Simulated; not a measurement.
# CaO (Lime): convergence and level of theory in optics

Aim: to see which settings the spectrum of CaO (Lime) depends on, and what each costs.

Main program and level: unnamed code; DFT, PBE, plane-wave PAW, default files, scalar-relativistic, independent-particle optical response without local fields.

Report form: the programs' logs are mostly left out.

**1. Set-up**

Symmetry: Fm-3m, No. 225, cubic system. Conventional cell: a = 4.813 Å, b = 4.813 Å, c = 4.813 Å, α = 90.00°, β = 90.00°, γ = 90.00°. Ca has 6 O at 2.41 Å nearest. Nearest to O lie 6 Ca at 2.41 Å. Farther neighbours and most contacts between anions are not listed.

**2. Spectrum**

The spectrum is a sum over vertical transitions between filled and empty bands at the fixed density, so many empty bands are needed.

File input.yaml:

```yaml
crystal:
  lattice:
    - [0.0, 2.4065, 2.4065]
    - [2.4065, 0.0, 2.4065]
    - [2.4065, 2.4065, 0.0]
  atoms:
    - { symbol: Ca, position: [0.0, 0.0, 0.0] }
    - { symbol: O, position: [0.5, 0.5, 0.5] }
kpoints:
  mp_grid: { grid: [8, 8, 8] }
scf:
  occupations: { method: fixed }
hamiltonian:
  xc: pbe
  pseudopotentials: { kind: paw }
output:
  optics:
    e_range: [0, 22]
    de: 0.05
    sigma: 0.15
    nscf_kmesh: { grid: [12, 12, 12] }
    bands: { spectra_wanted_up_to: 22 }
```

Launch:

```
> dft run input.yaml --threads 4 --pin off --max-ram 8192MiB --backend cpu --events-out ev --progress --plain --runs-dir out
```

Elapsed: 4 s, on 4 threads of Intel Xeon Platinum 8488C (Sapphire Rapids), shared host; peak memory 0.63 GiB.

Numbers from this step:

```
electronic dielectric constant ε∞, mean over x, y and z (by symmetry where fewer were run) : 3.919
absorption onset, first axis (α over 10⁴ cm⁻¹, or the direct gap if that lies higher)      : 4.030 eV
main peak of Im epsilon, first axis                                                        : 9.514 eV
centre of weight of the strongest loss peak in the window                                  : 12.06 eV
least direct gap on the mesh                                                               : 4.030 eV
bands summed                                                                               : 26
spectra valid up to                                                                        : 27.49 eV
program's estimate of the k-sum error in Im epsilon                                        : 0.13 %
electrons in the f-sum                                                                     : 10.61
```

The Im ε, any direction has structure finer than the step of the table below, so its rows give means over 0.5 eV, whole bins alone (the curve runs from 0 to 22 eV). Peaks (eV: height): 8.40: 6.01, 9.50: 7.28, 14.95: 1.99.

Table of Im ε, any direction by photon energy; means over each step:

```
photon energy (eV)  Im ε, any direction
               3.5               1.2e-4
               4.0                0.370
               4.5                 1.49
               5.0                 2.24
               5.5                 2.74
               6.0                 3.21
               6.5                 3.33
               7.0                 3.31
               7.5                 3.53
               8.0                 4.93
               8.5                 5.70
               9.0                 4.93
               9.5                 6.93
              10.0                 4.57
              10.5                 2.65
              11.0                 1.60
              11.5                0.561
              12.0                0.392
              12.5                0.386
              13.0                0.385
              13.5                0.334
              14.0                0.396
              14.5                0.663
              15.0                 1.77
              15.5                 1.36
              16.0                 1.15
              16.5                 1.15
              17.0                 1.01
              17.5                0.892
              18.0                0.760
              18.5                 1.19
              19.0                0.906
              19.5                0.639
              20.0                0.548
              20.5                0.520
              21.0                0.552
              21.5                0.464
```

**3. Sum at the mesh points, 12×12×12**

Without k·p interpolation the sum runs over the mesh points alone, as most programs do it; it is cheaper and noisier.

input.yaml, as its differences from that of step 2:

```diff
@@ -21,2 +21,3 @@
     nscf_kmesh: { grid: [12, 12, 12] }
+    kdotp_interpolation: "off"
     bands: { spectra_wanted_up_to: 22 }
```

The job ended after 2.6 s (4 threads; peak memory 0.38 GiB; 8.2 s of CPU time).

This step gave:

```
centre of weight of the strongest loss peak in the window : 12.13 eV
electrons in the f-sum                                    : 10.60
```

The sum runs over mesh points 0.19 Å⁻¹ apart with no interpolation, so peaks are partly noise of the mesh and static values carry its error.

The Im ε has structure finer than the step of the table below, so its rows give means over 0.5 eV, whole bins alone (the curve runs from 0 to 22 eV). Peaks (eV: height): base run 8.40: 6.01, 9.50: 7.28, 14.95: 1.99; sum at the mesh points, 12×12×12 8.60: 6.12, 9.50: 7.84, 15.05: 2.07.

The runs together. The Im ε by photon energy; means over each step:

```
photon energy (eV)  base run  sum at the mesh points, 12×12×12
               3.5    1.2e-4                            4.6e-4
               4.0     0.370                             0.340
               4.5      1.49                              1.61
               5.0      2.24                              2.22
               5.5      2.74                              2.60
               6.0      3.21                              3.33
               6.5      3.33                              3.29
               7.0      3.31                              3.19
               7.5      3.53                              3.68
               8.0      4.93                              4.99
               8.5      5.70                              5.65
               9.0      4.93                              4.81
               9.5      6.93                              7.08
              10.0      4.57                              4.46
              10.5      2.65                              2.71
              11.0      1.60                              1.60
              11.5     0.561                             0.501
              12.0     0.392                             0.485
              12.5     0.386                             0.274
              13.0     0.385                             0.484
              13.5     0.334                             0.267
              14.0     0.396                             0.430
              14.5     0.663                             0.666
              15.0      1.77                              1.81
              15.5      1.36                              1.37
              16.0      1.15                              1.08
              16.5      1.15                              1.18
              17.0      1.01                             0.963
              17.5     0.892                             0.931
              18.0     0.760                             0.705
              18.5      1.19                              1.28
              19.0     0.906                             0.812
              19.5     0.639                             0.724
              20.0     0.548                             0.519
              20.5     0.520                             0.476
              21.0     0.552                             0.626
              21.5     0.464                             0.412
```

ε∞ stays at 3.92, the least direct gap stays at 4.03 eV and the centre of weight of the strongest loss peak stays at 12.1 eV, in 66 % of the base run's time.

**4. Norm-conserving files**

Norm-conserving potentials need a higher cutoff and treat the core region otherwise than PAW, so they check the potentials.

This step: DFT, PBE, plane waves, norm-conserving files, scalar-relativistic, independent-particle optical response without local fields.

input.yaml, as its differences from that of step 3:

```diff
@@ -14,3 +14,3 @@
   xc: pbe
-  pseudopotentials: { kind: paw }
+  pseudopotentials: { kind: nc }
 output:
@@ -21,3 +21,2 @@
     nscf_kmesh: { grid: [12, 12, 12] }
-    kdotp_interpolation: "off"
     bands: { spectra_wanted_up_to: 22 }
```

It took 8.8 s on 4 threads; peak memory 0.77 GiB.

This step gave:

* electronic dielectric constant ε∞, mean over x, y and z (by symmetry where fewer were run): 3.927
* absorption onset, first axis (α over 10⁴ cm⁻¹, or the direct gap if that lies higher): 4.026 eV
* main peak of Im epsilon, first axis: 9.509 eV
* centre of weight of the strongest loss peak in the window: 12.04 eV
* least direct gap on the mesh: 4.026 eV
* spectra valid up to: 27.46 eV
* electrons in the f-sum: 10.79

The Im ε has structure finer than the step of the table below, so its rows give means over 1 eV, whole bins alone (the curve runs from 0 to 22 eV). Peaks (eV: height): base run 8.4: 6.01, 9.5: 7.28, 14.9: 1.99; norm-conserving files 8.4: 6.01, 9.5: 7.31, 14.9: 1.98.

The runs together. Table of Im ε by photon energy; means over each step:

```csv
photon energy (eV),base run,norm-conserving files
3,0,0
4,0.514,0.519
5,2.20,2.19
6,3.16,3.15
7,3.33,3.32
8,4.86,4.87
9,5.56,5.58
10,4.72,4.69
11,1.61,1.59
12,0.400,0.399
13,0.378,0.379
14,0.397,0.398
15,1.46,1.46
16,1.18,1.18
17,1.02,1.03
18,0.864,0.868
19,0.945,0.945
20,0.557,0.562
21,0.529,0.536
```

ε∞ hardly moves (3.919 to 3.927), the least direct gap stays at 4.03 eV, the onset stays at 4.03 eV and the main peak stays at 9.51 eV, at 2.2 times the base run's time.

**5. Runs side by side**

Times are for 4 threads of Intel Xeon Platinum 8488C (Sapphire Rapids), shared host. The runs compared:

| no. | run | centre of weight of the strongest loss peak in the window (eV) | electronic dielectric constant ε∞, mean over x, y and z (by symmetry where fewer were run) | least direct gap on the mesh (eV) | time | memory (GiB) |
| --- | --- | --- | --- | --- | --- | --- |
| 1 | spectrum | 12.06 | 3.919 | 4.030 | 4 s | 0.63 |
| 2 | sum at the mesh points, 12×12×12 (k not converged) | 12.13 | 3.919 | 4.030 | 2.6 s | 0.38 |
| 3 | norm-conserving files | 12.04 | 3.927 | 4.026 | 8.8 s | 0.77 |

**6. What came out**

```json
{"electronic dielectric constant ε∞, mean over x, y and z (by symmetry where fewer were run) (independent particles)": "3.92", "absorption onset, first axis (α over 10⁴ cm⁻¹, or the direct gap if that lies higher)": "4.03 eV", "main peak of Im epsilon, first axis": "9.51 eV", "centre of weight of the strongest loss peak in the window, first axis": "12.1 eV"}
```

**Reading.** ε∞ changes by under 1 % in “norm-conserving files” and “sum at the mesh points, 12×12×12”. Lines 0.15 eV wide carry a tail of absorption under the direct gap, past the threshold already at 3.94 eV. Excitons and phonon-assisted transitions are missing, and so are local fields; PBE gaps are as a rule too small, which pulls the onset down and ε∞ up. In the base run ε includes the program's bounded estimate of what the bands above those summed add.

[Logs are printed without paths, hosts, clocks, repeated set-up lines and the standing remarks that a program may print on its own settings, such as how far it seeks lower states.]

[Hosts, paths, dates, database ids (printed as entryN), source tags and the programs' standing remarks are cut or masked in the printed files.]
